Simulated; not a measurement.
# The complex V_Na-V_Cl in NaCl (Fm-3m) at charge 0, part 2 of 2

Wanted: the geometry of V_Na-V_Cl at charge 0 in NaCl (Fm-3m), and the states that it brings. We take a cell of 54 host atoms with 1 Na and 1 Cl taken out.

Plane-wave PAW DFT, PBEsol; relaxation and single points of a defect supercell.

So far: Set-up; Relaxing the atoms, PBEsol.

## (3) Single point

Level of this step: plane-wave PAW DFT, PBEsol; single point of a neutral defect supercell on the structure relaxed with PBEsol; PAW set soft_1.

Defect states can disperse in a cell of this size, so the energy is taken again at a 2×2×2 shifted mesh, on the relaxed structure. This run also reports how far each state near the gap is spread.

The sampling is now a 2×2×2 shifted mesh.

q0.point/input.yaml reads:

```yaml
crystal:
  checkpoint: "../q0.relax.run"
  host: checkpoint
basis:
  ecutwfc: 420
  xc_grid: 2
hamiltonian:
  xc: pbesol
  pseudopotentials: { kind: paw, paw: { folder: soft_1 }, xc_functional: pbe }
kpoints:
  mp_grid: { grid: [2, 2, 2], shift: [0.5, 0.5, 0.5] }
scf:
  occupations: { method: fermi_dirac, width: 0.01 }
  max_iter: 100
output:
  forces: true
  eigenvalues: true
  charged_corrections:
    epsilon: 2.56
    static_epsilon: 6.02
    defect_position: [0.583333, 0.583333, 0.416667]
  eigenstates: { localisation: true }
  populations: true
  band_densities: [{ bands: [v1, v1] }, { bands: [c1, c1] }]
  write_density: true
  write_potential: true
  volumetric_format: npy
checkpoint:
  read: "../q0.relax.run"
  write: "../q0.point.run"
  compress: false
  write_wavefunctions: false
  write_every: 100000
```

Launch:

```bash
> dft run input.yaml --threads 4 --pin off --max-ram 7536MiB --backend cpu --events-out ev --progress --plain --runs-dir out
```

Numbers of over 12 decimals in the logs are rounded to 6 here.

The log of the run:

```text
[...]
crystal.checkpoint: the structure is that of <dir>, a `relax` run, at its step 4: its result, under pbesol at a charge of 0 e; 52 atoms read, 0 with a starting moment; crystal.structure_sha256 for this input is
[...]
Crystal: 52 atoms, lattice volume = 1186.628 Å³
Basis set: ecut = 420 eV, 23289 PW (Γ), exchange–correlation on 160×160×160 points (8 copies of the dense FFT grid, shifted against one another)
Bands: 260, of which v1, the nominal top of the filled ones, is band 208 counted from 1 (207 counted from 0)
Symmetry: 1 space group operations
[...]
k-points: 4 of 8 (time reversal used)
[...]
SCF iter   5: F=-66046.290827 eV  HF=-66046.290827 eV  |F-HF|=5.05e-8  |Δ(HF+E_count)|=   3.04e-7  Δρ=1.99e-6  dr2=4.35e-8  ethr=2.40e-11  ⟨swp⟩=16.0  Hψ=8725  notcnv=0
SCF 1 converged in 5 iterations: F = -66046.290827 eV  dr2 = 4.35e-8
[...]
WARN: The input density's exchange-correlation potential varies sharply where the density is thin. Do not read a vacuum level from v_tot or v_xc, or from such a field of the output density. [...]
SCF converged after 5 iterations
Free energy (F): -66046.290827 eV
[...]
Internal energy: -66046.290827 eV  (E = F + TS)
E sigma→0 (E₀):  -66046.290827 eV
Fermi energy:    3.451073 eV
[...]
--- Forces (eV/Å), atoms counted from 1 ---
  atom   1  Na    -0.00045689    -0.00169899    -0.00140949
  atom   2  Cl    -0.00348768    -0.00177322    -0.00057023
  [... 26 atoms left out ...]
  atom  29  Cl    -0.00029982     0.00151814     0.00423927
  [... 1 atom left out ...]
  atom  31  Cl    -0.00198605    -0.00049094     0.00241705
  atom  32  Na     0.00084611     0.01473907    -0.00488786
  atom  33  Cl    -0.00011870    -0.00059878     0.00188981
  atom  34  Na    -0.01389956     0.00169244    -0.00407135
  [... 8 atoms left out ...]
  atom  43  Cl     0.00250984     0.00014430     0.00173930
  atom  44  Na     0.01410350    -0.00140475    -0.00571926
  atom  45  Cl     0.00104901    -0.00010691     0.00022981
  atom  46  Na    -0.00047698    -0.01149834    -0.00662382
  [... 4 atoms left out ...]
  atom  51  Na    -0.00192832    -0.00244486     0.00060350
  [... 1 atom left out ...]
  max |Σ_I F_I| component: 1.26e-5 eV/Å
--- Band table (eV) ---
[...]
[... further k-points left out ...]
--- Löwdin populations: 52 sites ---
  site symbol       q [e]
     0     Na      8.3211
     1     Cl      7.6490
  [... 26 atoms left out ...]
    28     Cl      7.6494
  [... 1 atom left out ...]
    30     Cl      7.6579
    31     Na      8.2957
    32     Cl      7.6580
    33     Na      8.2957
  [... 8 atoms left out ...]
    42     Cl      7.6580
    43     Na      8.2957
    44     Cl      7.6579
    45     Na      8.2956
  [... 4 atoms left out ...]
    50     Na      8.3113
  [... 1 atom left out ...]
  spilling = 0.002459 (of n_electrons = 416.000000)
--- Band densities, each state counted as filled ---
  window                                       electrons  max residual (eV)  cut levels
  bands: [v1, v1]                               2.000000             1.9e-9           0
  bands: [c1, c1]                               2.000000             3.3e-4           0
```

The job ended after 85 s (4 threads of Arm Neoverse V2, shared host; peak memory 5 GiB).

Under PBEsol at a 2×2×2 shifted mesh the largest force component on this structure is 0.01 eV/Å.

States next to the filling edge at the first k-point, on the run's own zero (eigenstates.tsv). The participation number counts the atoms that a state is spread over, of 52; bands count from 0.

| spin | band | energy (eV) | occupation | participation | largest share on | share |
| --- | --- | --- | --- | --- | --- | --- |
| both | 202 | 0.751 | 2.00 | 18.9 | Cl49 | 0.10 |
| both | 203 | 0.779 | 2.00 | 10.0 | Cl33 | 0.15 |
| both | 204 | 0.881 | 2.00 | 8.6 | Cl49 | 0.24 |
| both | 205 | 0.950 | 2.00 | 5.6 | Cl31 | 0.28 |
| both | 206 | 0.971 | 2.00 | 7.3 | Cl33 | 0.23 |
| both | 207 | 1.042 | 2.00 | 3.3 | Cl49 | 0.53 |
| both | 208 | 5.856 | 0.00 | 29.6 | Na28 | 0.08 |
| both | 209 | 6.860 | 0.00 | 28.0 | Na28 | 0.08 |
| both | 210 | 7.420 | 0.00 | 47.5 | Na46 | 0.03 |
| both | 211 | 7.752 | 0.00 | 36.9 | Na46 | 0.05 |
| both | 212 | 7.802 | 0.00 | 44.1 | Na28 | 0.05 |

Under PBEsol at the first k-point of a 2×2×2 shifted mesh, the highest filled state is spread over 3 of 52 atoms, and the lowest empty one, 4.81 eV above it, is spread over 30 of 52 atoms.

Löwdin populations of the atoms near the centre, and their excess over far atoms of the same element, which can also hold differences between inequivalent host sites (the log counts sites from 0):

```csv
atom,distance from the centre (Å),electrons,excess
Cl45,3.21,7.658,0.009
Cl33,3.21,7.658,0.009
Cl31,3.22,7.658,0.009
Cl43,3.22,7.658,0.009
Na46,3.30,8.296,-0.019
Na34,3.30,8.296,-0.019
Na44,3.31,8.296,-0.019
Na32,3.31,8.296,-0.019
```

Smooth density of the highest filled band in the ac plane at fractional y = 0.583, through the centre.

Values in units of 1e-2 Å⁻³, 13 rows by 16 columns, each cell a mean:
```
0.0 0.0 0.0 0.0 0.0 0.0 0.0 0.0 0.0 0.0 0.0 0.0 0.0 0.0 0.0 0.0
0.0 0.0 0.0 0.0 0.0 0.0 0.0 0.0 0.0 0.0 0.0 0.0 0.1 0.1 0.0 0.0
0.0 0.0 0.0 0.0 0.0 0.0 0.0 0.0 0.0 0.0 0.0 0.0 0.1 0.2 0.0 0.0
0.0 0.0 0.0 0.0 0.0 0.0 0.0 0.0 0.0 0.0 0.0 0.0 0.1 0.1 0.0 0.0
0.0 0.0 0.0 0.0 0.0 0.0 0.0 0.0 0.0 0.0 0.0 0.0 0.0 0.0 0.0 0.0
0.0 0.0 0.0 0.0 0.0 0.0 0.0 0.0 0.0 0.0 0.0 0.1 0.1 0.0 0.0 0.0
0.0 0.0 0.0 0.0 0.0 0.0 0.0 0.0 0.0 0.0 0.0 0.2 1.2 0.9 0.1 0.0
0.0 0.0 0.0 0.0 0.0 0.0 0.0 0.0 0.0 0.0 0.0 0.1 0.7 1.4 0.4 0.0
0.0 0.0 0.0 0.0 0.0 0.0 0.0 0.0 0.0 0.0 0.0 0.0 0.0 0.1 0.1 0.0
0.0 0.0 0.0 0.0 0.0 0.0 0.0 0.0 0.0 0.0 0.0 0.1 0.2 0.0 0.0 0.0
0.0 0.0 0.1 0.0 0.0 0.0 0.0 0.0 0.0 0.0 0.0 0.2 1.0 0.9 0.1 0.0
0.0 0.0 0.1 0.1 0.0 0.0 0.0 0.0 0.0 0.0 0.0 0.0 0.4 1.1 0.4 0.0
0.0 0.0 0.0 0.0 0.0 0.0 0.0 0.0 0.0 0.0 0.0 0.0 0.0 0.1 0.1 0.0
```
Columns run along a (11.9 Å), rows up along c (11.9 Å).

Smooth density of the lowest empty band in the ac plane at fractional y = 0.583, through the centre.

Ten steps, logarithmic in the rise over the least value, from '0' (0.01 × 1e-2 Å⁻³) to '9' (2.37 × 1e-2 Å⁻³), each cell a mean:
```
444433333333445555443322222233344
555443333333344555444322111223344
454432233332223444444321000122344
443311023332001233444321011002334
332135312443213431233331012210233
332035522455432443012332101210123
222201213566665321012222210000122
222333346788887754333221222212233
332344567889999877654322222333333
432224567899999988765432112233444
432001467899999998876531000233444
543134247899999998876542011123445
554335425789999998877653112113445
455423423689999998877654201002344
344431002468999998877654320001233
233443222456789998877654322111223
223333333345567888776654322111222
222223333333345667766543211112222
110001233332101234555532000011222
100110012332113431344431011001222
210122102333312342023321012101222
221012101233443321012222000112222
222210001233344443222221111123333
333332222233345554433321122223333
```
Columns run along a (11.9 Å), rows up along c (11.9 Å).

Valence density in the ac plane at fractional y = 0.583, through the centre. It is the smooth field of the valence electrons, not physical close to the nuclei.

Ten even steps from '0' (0.0 e/Å³) to '9' (1.0 e/Å³), each cell a mean:
```
000000000000000000000000000000000
000000000000000000000000100000000
011221000000122210000001232100000
013564210000136642000001367520000
002599621000136985200001369952000
001368741000013675310000135753100
210113321000001223210111001222101
121000110000000001000012100000000
000000000000000000000001100000000
000100000000000000000000110000000
012321000000000000000001222100000
013575310000000000000001256421000
002599631000000000000000146742000
001257641000000000000000013542100
210012221000000000000000000111101
221000000000000000000000000000000
010000000000000000000000000000000
000000000000011000000000000000000
012321000000123310000000111000000
013675210000136752100001244310000
012699520000126995200001257641000
001357631000012565310000125642100
210012221011100122110121111221101
121000000001210000000012100000000
```
Columns run along a (11.9 Å), rows up along c (11.9 Å).

From the caveats of place-levels on the PBEsol run of this state at a 2×2×2 shifted mesh, each cut to its opening words:

- charge 0: its alignment with the host at atomic sites is doubtful: the cell is too small to show whether the defect's potential has decayed: take a larger one
- charge 0: the far atoms show a dipole or second moment of the defect's charge, for which the correction takes or leaves out 0.97 eV: further moments aren't read, and the [...]

## (4) Outcome

* charge: 0
* total moment: none, the run has no spin polarisation
* energy gained in the first finished relaxation of this state as set up: 0.69 eV, from the randomly displaced start
* largest displacement from the ideal sites: 0.23 Å
* atoms nearest to the centre: Cl 3.21, Cl 3.21, Cl 3.22, Cl 3.22, Na 3.30, Na 3.30, Na 3.31, Na 3.31 Å
* highest filled state at the first k-point: spread over 3 of 52 atoms
* lowest empty state at the first k-point: 4.81 eV above it, spread over 30 of 52 atoms

At charge 0 the cell relaxes by 0.69 eV from its start (a figure that depends in part on that start) in its first finished relaxation; after the last one (PBEsol) atoms stand up to 0.23 Å from the ideal sites; at the first k-point the highest filled state is spread over 3 of 52 atoms and the lowest empty one lies 4.81 eV above it. place-levels (PBEsol) holds charge 0 at 0 μB (lowest) and 2 μB (4.57 eV over the lowest), and puts (+1/0) at 0.00 eV (with band filling) and (0/−1) at 4.89 eV above the valence top, with a gap of 5.01 eV. The energy fell by 0.692 eV from the randomly displaced start; against the sites as typed, Na44 ends farthest off, by 0.23 Å, once the mean shift is taken out. Limits: PBEsol makes the gap too small and tends to spread out bound carriers.

[Logs are printed without paths, hosts, clocks, repeated set-up lines and the standing remarks that a program may print on its own settings, such as how far it seeks lower states.]

[Hosts, paths, dates, database ids (printed as entryN), source tags and the programs' standing remarks are cut or masked in the printed files.]

[A defect's name tells the site on which it was built; relaxed atoms can leave that site.]

[For some hosts the program warned that the k-mesh of the response run may be too coarse for force constants and the static dielectric constant; such warnings are not shown here.]
